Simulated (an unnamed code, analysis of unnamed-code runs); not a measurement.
**Tl_Si (+1) in a 216-atom cell of Si (Fd-3m)**

How does the lattice of Si (Fd-3m) respond to Tl_Si at charge +1, and which states lie at the filling edge? The model is a cell of 216 host atoms with 1 Si taken out and 1 Tl put in.

Program: the unnamed code. Level of theory: plane-wave PAW DFT, r2SCAN; relaxation and single points of a defect supercell at fixed charge in a uniform background. Results are calculated unless marked as measured.

## (1) Set-up

The cell holds 216 atoms: 215 Si and 1 Tl. Its edges and angles: a = 16.333 Å, b = 16.333 Å, c = 16.333 Å, α = 90.0°, β = 90.0°, γ = 90.0°. It derives from Si (space group Fd-3m). Nearest the centre at fractional (0.417, 0.417, 0.417): Tl109 at 0.00 Å, Si108 at 2.36 Å, Si107 at 2.36 Å, Si106 at 2.36 Å, Si105 at 2.36 Å, Si78 at 3.85 Å, Si31 at 3.85 Å, Si16 at 3.85 Å. The cell carries charge +1.

The host's dielectric constants go in as inputs: 13.32 for the electrons alone, 13.32 with the ions, computed on the host (DFPT, PBEsol, on the r2SCAN cell), and a cell off the functional's own equilibrium shifts the ionic part.

The cell's shortest repeat is 16.3 Å.

## (2) Geometry, r2SCAN

Each atom starts 0.05 Å or so off its site in a random direction: a symmetric start keeps its symmetry, and would miss off-centre moves and Jahn–Teller distortions. Forces are taken at the zone centre alone. The cell holds 1 electron fewer than the neutral one, with a uniform background that keeps it neutral on the whole.

qp1.relax_smeared/input.yaml reads:

```yaml
crystal:
  lattice:
    - [16.33273869, 0.0, 0.0]
    - [0.0, 16.33273869, 0.0]
    - [0.0, 0.0, 16.33273869]
  atoms:
    - { symbol: Si, position: [0.0, 0.0, 0.0] }
    - { symbol: Si, position: [0.0, 0.16666667, 0.16666667] }
[... 9 atom lines left out ...]
    - { symbol: Si, position: [0.16666667, 0.16666667, 0.33333333] }
[... 3 atom lines left out ...]
    - { symbol: Si, position: [0.25, 0.25, 0.41666667] }
[... 14 atom lines left out ...]
    - { symbol: Si, position: [0.25, 0.41666667, 0.25] }
[... 3 atom lines left out ...]
    - { symbol: Si, position: [0.16666667, 0.33333333, 0.5] }
    - { symbol: Si, position: [0.16666667, 0.5, 0.33333333] }
    - { symbol: Si, position: [0.08333333, 0.41666667, 0.41666667] }
[... 1 atom line left out ...]
    - { symbol: Si, position: [0.25, 0.41666667, 0.58333333] }
    - { symbol: Si, position: [0.25, 0.58333333, 0.41666667] }
[... 3 atom lines left out ...]
    - { symbol: Si, position: [0.16666667, 0.5, 0.66666667] }
[... 14 atom lines left out ...]
    - { symbol: Si, position: [0.16666667, 0.66666667, 0.5] }
[... 14 atom lines left out ...]
    - { symbol: Si, position: [0.33333333, 0.16666667, 0.16666667] }
[... 3 atom lines left out ...]
    - { symbol: Si, position: [0.41666667, 0.25, 0.25] }
[... 3 atom lines left out ...]
    - { symbol: Si, position: [0.33333333, 0.16666667, 0.5] }
[... 1 atom line left out ...]
    - { symbol: Si, position: [0.5, 0.16666667, 0.33333333] }
    - { symbol: Si, position: [0.41666667, 0.08333333, 0.41666667] }
    - { symbol: Si, position: [0.41666667, 0.25, 0.58333333] }
[... 1 atom line left out ...]
    - { symbol: Si, position: [0.58333333, 0.25, 0.41666667] }
[... 3 atom lines left out ...]
    - { symbol: Si, position: [0.5, 0.16666667, 0.66666667] }
[... 5 atom lines left out ...]
    - { symbol: Si, position: [0.33333333, 0.5, 0.16666667] }
    - { symbol: Si, position: [0.5, 0.33333333, 0.16666667] }
[... 1 atom line left out ...]
    - { symbol: Si, position: [0.41666667, 0.41666667, 0.08333333] }
    - { symbol: Si, position: [0.41666667, 0.58333333, 0.25] }
    - { symbol: Si, position: [0.58333333, 0.41666667, 0.25] }
[... 1 atom line left out ...]
    - { symbol: Si, position: [0.33333333, 0.33333333, 0.33333333] }
    - { symbol: Si, position: [0.33333333, 0.5, 0.5] }
    - { symbol: Si, position: [0.5, 0.33333333, 0.5] }
    - { symbol: Si, position: [0.5, 0.5, 0.33333333] }
    - { symbol: Tl, position: [0.41666667, 0.41666667, 0.41666667] }
    - { symbol: Si, position: [0.41666667, 0.58333333, 0.58333333] }
    - { symbol: Si, position: [0.58333333, 0.41666667, 0.58333333] }
    - { symbol: Si, position: [0.58333333, 0.58333333, 0.41666667] }
    - { symbol: Si, position: [0.33333333, 0.33333333, 0.66666667] }
[... 2 atom lines left out ...]
    - { symbol: Si, position: [0.5, 0.5, 0.66666667] }
    - { symbol: Si, position: [0.41666667, 0.41666667, 0.75] }
[... 5 atom lines left out ...]
    - { symbol: Si, position: [0.5, 0.66666667, 0.16666667] }
[... 5 atom lines left out ...]
    - { symbol: Si, position: [0.33333333, 0.66666667, 0.33333333] }
[... 1 atom line left out ...]
    - { symbol: Si, position: [0.5, 0.66666667, 0.5] }
[... 1 atom line left out ...]
    - { symbol: Si, position: [0.41666667, 0.75, 0.41666667] }
[... 20 atom lines left out ...]
    - { symbol: Si, position: [0.66666667, 0.16666667, 0.5] }
[... 15 atom lines left out ...]
    - { symbol: Si, position: [0.66666667, 0.5, 0.16666667] }
[... 6 atom lines left out ...]
    - { symbol: Si, position: [0.66666667, 0.33333333, 0.33333333] }
    - { symbol: Si, position: [0.66666667, 0.5, 0.5] }
[... 2 atom lines left out ...]
    - { symbol: Si, position: [0.75, 0.41666667, 0.41666667] }
[... 3 atom lines left out ...]
    - { symbol: Si, position: [0.66666667, 0.33333333, 0.66666667] }
[... 15 atom lines left out ...]
    - { symbol: Si, position: [0.66666667, 0.66666667, 0.33333333] }
[... 14 atom lines left out ...]
    - { symbol: Si, position: [0.91666667, 0.91666667, 0.75] }
  host:
    repeats: [3, 3, 3]
    atoms:
      - { symbol: Si, position: [0.0, 0.0, 0.0] }
      - { symbol: Si, position: [0.0, 0.5, 0.5] }
      # ... 6 more atoms of the perfect host
total_charge: 1
basis:
  ecutwfc: 500
  xc_grid: 2
hamiltonian:
  xc: r2scan
kpoints:
  mp_grid: { grid: [1, 1, 1] }
scf:
  occupations: { method: fermi_dirac, width: 0.01 }
  max_iter: 100
output:
  forces: true
  charged_corrections:
    epsilon: 13.32
    static_epsilon: 13.32
    defect_position: [0.416667, 0.416667, 0.416667]
relax:
  f_tol: 0.01
  max_steps: 80
  random_displacement: { amplitude: 0.05, seed: 3474 }
checkpoint:
  write: "../qp1.relax_smeared.run"
  compress: false
  write_wavefunctions: true
  write_every: 100000
```

Started as:

```
dft run input.yaml --threads 12 --pin off --max-ram 56524MiB --backend cuda --events-out ev --progress --plain --runs-dir out
```

Log:

```text
Engine: dft, aarch64-unknown-linux-gnu
[...]
Pseudopotential: Si, paw, valence charge 4, recommended cutoff 500 eV (meta_gga), Si.paw
Pseudopotential: Tl, paw, valence charge 13, recommended cutoff 500 eV (meta_gga), Tl.paw
Functional definition: r2SCAN
[...]
Crystal: 216 atoms, lattice volume = 4356.894 Å³
Basis set: ecut = 500 eV, 110699 PW (Γ), exchange–correlation on 240×240×240 points (8 copies of the dense FFT grid, shifted against one another)
Bands: 652, of which v1, the nominal top of the filled ones, is band 436 counted from 1 (435 counted from 0)
[...]
k-points: 1
[...]
Functional: x = r2scan, c = r2scan; τ floored in thin density (d = 2e-4 eV/Å³)
[...]
SCF 1 converged in 7 iterations: F = -148854.381195 eV  dr2 = 9.48e-7
[...]
relax step   1: F+E_penalty+E_count = -148854.38119519 eV  Δ(F+E_penalty+E_count) = +0.000e0 eV  max|allowed force component| = 2.068e0 eV/Å  Δτ_max = 0.0000 Å  (7 SCF iters, dr2 threshold 2.50e-6 eV, [...]
[...]
preconditioner: auto → Resta (q_TF=auto, 2.087 Å⁻¹)  ε∞=4.9  [insulator: Δε(μ)=0.027 eV  Ē_g=8.436 eV  σ=0.010 eV  W_gap=0.58  n_scr=690 (ndim 8)  ℏωp=16.6 eV  f_vac=0.000  D(μ)=82.29/eV (n_scr^D=460) [...]
SCF iter   2: F=—  HF=-148858.702643 eV  |F-HF|=—  |Δ(HF+E_count)|=   2.82e-1  Δρ=2.25e-3  dr2=1.73e-1  dr2_τ=1.04e-3  ethr=8.21e-5  ⟨swp⟩=2.0  Hψ=891  notcnv=0  defer=203
[...]
SCF iter   7: F=-148858.724834 eV  HF=-148858.724859 eV  |F-HF|=2.49e-5  |Δ(HF+E_count)|=   3.29e-6  Δρ=9.14e-6  dr2=3.20e-5  dr2_τ=2.13e-7  ethr=1.15e-8  ⟨swp⟩=2.0  Hψ=1970  notcnv=0
SCF 2 converged in 7 iterations: F = -148858.724834 eV  dr2 = 3.20e-5
[...]
relax step   8: F+E_penalty+E_count = -148859.02510029 eV  Δ(F+E_penalty+E_count) = -5.432e-5 eV  max|allowed force component| = 5.765e-3 eV/Å  Δτ_max = 0.0014 Å  (5 SCF iters, accepted)
[...]
SCF converged after 2 iterations
[...]
```

Wall time 20 s (1 × NVIDIA GB200 with 12 threads of Arm Neoverse V2, shared host); peak memory 3.8 GiB; 44 s of CPU time.

Relaxation path:

| step | energy less that of the first step (eV) | largest force component (eV/Å) |
| --- | --- | --- |
| 1 | 0.0000 | 2.0679 |
| 3 | -4.5758 | 0.6097 |
| 5 | -4.6427 | 0.0312 |
| 7 | -4.6439 | 0.0087 |
| 8 | -4.6439 | 0.0058 |

The atoms that moved most (Å, from the sites as typed, ahead of the random displacement, the mean shift of all atoms taken out):

| atom | dx | dy | dz | length |
| --- | --- | --- | --- | --- |
| Si108 | 0.114 | 0.117 | -0.112 | 0.198 |
| Si106 | -0.092 | 0.135 | 0.092 | 0.187 |
| Si107 | 0.133 | -0.093 | 0.093 | 0.187 |
| Si105 | -0.093 | -0.093 | -0.132 | 0.187 |
| Si78 | -0.016 | -0.046 | -0.039 | 0.062 |
| Si88 | 0.039 | -0.046 | 0.015 | 0.062 |
| Si40 | -0.045 | 0.039 | 0.015 | 0.062 |
| Si31 | -0.045 | -0.016 | -0.039 | 0.062 |

The largest force component ends at 0.0058 eV/Å, within the tolerance of 0.01 eV/Å. The energy fell by 4.64 eV, counted from the randomly displaced start.

Neighbours of Tl109 at the end:

| atom | distance (Å) |
| --- | --- |
| Si105 | 2.525 |
| Si107 | 2.526 |
| Si106 | 2.528 |
| Si108 | 2.605 |
| Si39 | 3.841 |
| Si86 | 3.843 |
| Si16 | 3.844 |
| Si78 | 3.908 |
| Si88 | 3.909 |
| Si31 | 3.909 |
| Si111 | 3.910 |
| Si40 | 3.911 |
| Si110 | 3.911 |
| Si103 | 3.912 |
| Si102 | 3.916 |
| Si112 | 3.918 |

## (3) Single point

This run also reports how far each state near the gap is spread.

qp1.point/input.yaml reads:

```yaml
crystal:
  checkpoint: "../qp1.relax_smeared.run"
  host: checkpoint
total_charge: 1
basis:
  ecutwfc: 500
  xc_grid: 2
hamiltonian:
  xc: r2scan
kpoints:
  mp_grid: { grid: [1, 1, 1] }
scf:
  occupations: { method: fermi_dirac, width: 0.01 }
  max_iter: 100
output:
  forces: true
  eigenvalues: true
  charged_corrections:
    epsilon: 13.32
    static_epsilon: 13.32
    defect_position: [0.416667, 0.416667, 0.416667]
  eigenstates: { localisation: true }
  populations: true
  band_densities: [{ bands: [v1, v1] }, { bands: [c1, c1] }]
  write_density: true
  write_potential: true
  volumetric_format: npy
checkpoint:
  read: "../qp1.relax_smeared.run"
  write: "../qp1.point.run"
  compress: false
  write_wavefunctions: false
  write_every: 100000
```

Log:

```text
crystal.checkpoint: the structure is that of <dir>, a `relax` run, at its step 8: its result, under r2scan at a charge of 1 e; 216 atoms read, 0 with a starting moment; crystal.structure_sha256 for th [...]
[...]
Crystal: 216 atoms, lattice volume = 4356.894 Å³
Basis set: ecut = 500 eV, 110699 PW (Γ), exchange–correlation on 240×240×240 points (8 copies of the dense FFT grid, shifted against one another)
Bands: 652, of which v1, the nominal top of the filled ones, is band 436 counted from 1 (435 counted from 0)
[...]
k-points: 1
[...]
SCF iter   2: F=-148859.025100 eV  HF=-148859.025100 eV  |F-HF|=1.31e-9  |Δ(HF+E_count)|=   2.07e-9  Δρ=2.42e-7  dr2=2.70e-9  dr2_τ=1.64e-11  ethr=1.00e-12  ⟨swp⟩=8.0  Hψ=2889  notcnv=0
SCF 1 converged in 2 iterations: F = -148859.025100 eV  dr2 = 2.70e-9
[...]
SCF converged after 2 iterations
Free energy (F): -148859.025100 eV
[...]
Fermi energy:    6.224576 eV
[...]
--- Forces (eV/Å), atoms counted from 1 ---
[...]
spilling = 0.009742 (of n_electrons = 872.000000)
--- Band densities, each state counted as filled ---
[...]
```

It took 6.4 s on 1 × NVIDIA GB200 with 12 threads; peak memory 3 GiB.

From eigenstates.tsv, first k-point; energies on the run's zero. The participation number counts the atoms that a state is spread over, of 216; bands count from 0.

| spin | band | energy (eV) | occupation | participation | largest share on | share |
| --- | --- | --- | --- | --- | --- | --- |
| both | 430 | 5.542 | 2.00 | 148.4 | Si129 | 0.01 |
| both | 431 | 5.800 | 2.00 | 50.2 | Si105 | 0.08 |
| both | 432 | 5.801 | 2.00 | 50.8 | Si106 | 0.09 |
| both | 433 | 5.844 | 2.00 | 47.3 | Si108 | 0.11 |
| both | 434 | 6.190 | 1.94 | 105.3 | Si105 | 0.04 |
| both | 435 | 6.191 | 1.93 | 105.9 | Si106 | 0.05 |
| both | 436 | 6.251 | 0.13 | 80.9 | Si108 | 0.07 |
| both | 437 | 7.017 | 0.00 | 186.4 | Si196 | 0.01 |
| both | 438 | 7.020 | 0.00 | 172.2 | Si196 | 0.01 |
| both | 439 | 7.020 | 0.00 | 169.2 | Si196 | 0.01 |
| both | 440 | 7.023 | 0.00 | 170.9 | Si197 | 0.01 |

Under r2SCAN at the zone centre alone, the highest filled state is spread over 106 of 216 atoms, and the lowest empty one, 0.06 eV above it, is spread over 81 of 216 atoms.

From the caveats of place-levels on the r2SCAN run of this state at the zone centre alone, each cut to its opening words:

- charge +1: it parts from the run at its places by a charge that spreads by about 5.5 Å along one vector (2.8 Å or more is wide), by its potential at epsilon 13.32, taken [...]
- charge +1: its only k-point is the zone centre, where a defect's energies can be off by tenths of an eV or more

## (4) Results

```
charge                                                                 : +1
total moment                                                           : none, the run has no spin polarisation
energy gained in the first finished relaxation of this state as set up : 4.64 eV, from the randomly displaced start
largest displacement from the ideal sites                              : 0.20 Å
neighbours of Tl109                                                    : Si 2.52, Si 2.53, Si 2.53, Si 2.61, Si 3.84, Si 3.84, Si 3.84 Å
move of Tl109 off its site                                             : 0.05 Å
highest filled state at the first k-point                              : spread over 106 of 216 atoms
lowest empty state at the first k-point                                : 0.06 eV above it, spread over 81 of 216 atoms
```

What this shows: At charge +1 the cell relaxes by 4.64 eV from its start (a figure that depends in part on that start) in its first finished relaxation; after the last one (r2SCAN) atoms stand up to 0.20 Å from the ideal sites; at the first k-point the highest filled state is spread over 106 of 216 atoms and the lowest empty one lies 0.06 eV above it. place-levels (r2SCAN) holds charge +1 at 2 μB (lowest) and 0 μB (0.00 eV over the lowest), and puts (+1/0) at 0.07 eV above the valence top, with a gap of 0.77 eV. The energy fell by 4.644 eV from the randomly displaced start; against the sites as typed, Si108 ends farthest off, by 0.20 Å, once the mean shift is taken out. Keep in mind: r2SCAN makes the gap too small and tends to spread out bound carriers; spin–orbit coupling, which can matter with heavy atoms, is left out.

[Logs are printed without paths, hosts, clocks, repeated set-up lines and the standing remarks that a program may print on its own settings, such as how far it seeks lower states.]

[Hosts, paths, dates, database ids (printed as entryN), source tags and the programs' standing remarks are cut or masked in the printed files.]

[A defect's name tells the site on which it was built; relaxed atoms can leave that site.]

[For some hosts the program warned that the k-mesh of the response run may be too coarse for force constants and the static dielectric constant; such warnings are not shown here.]
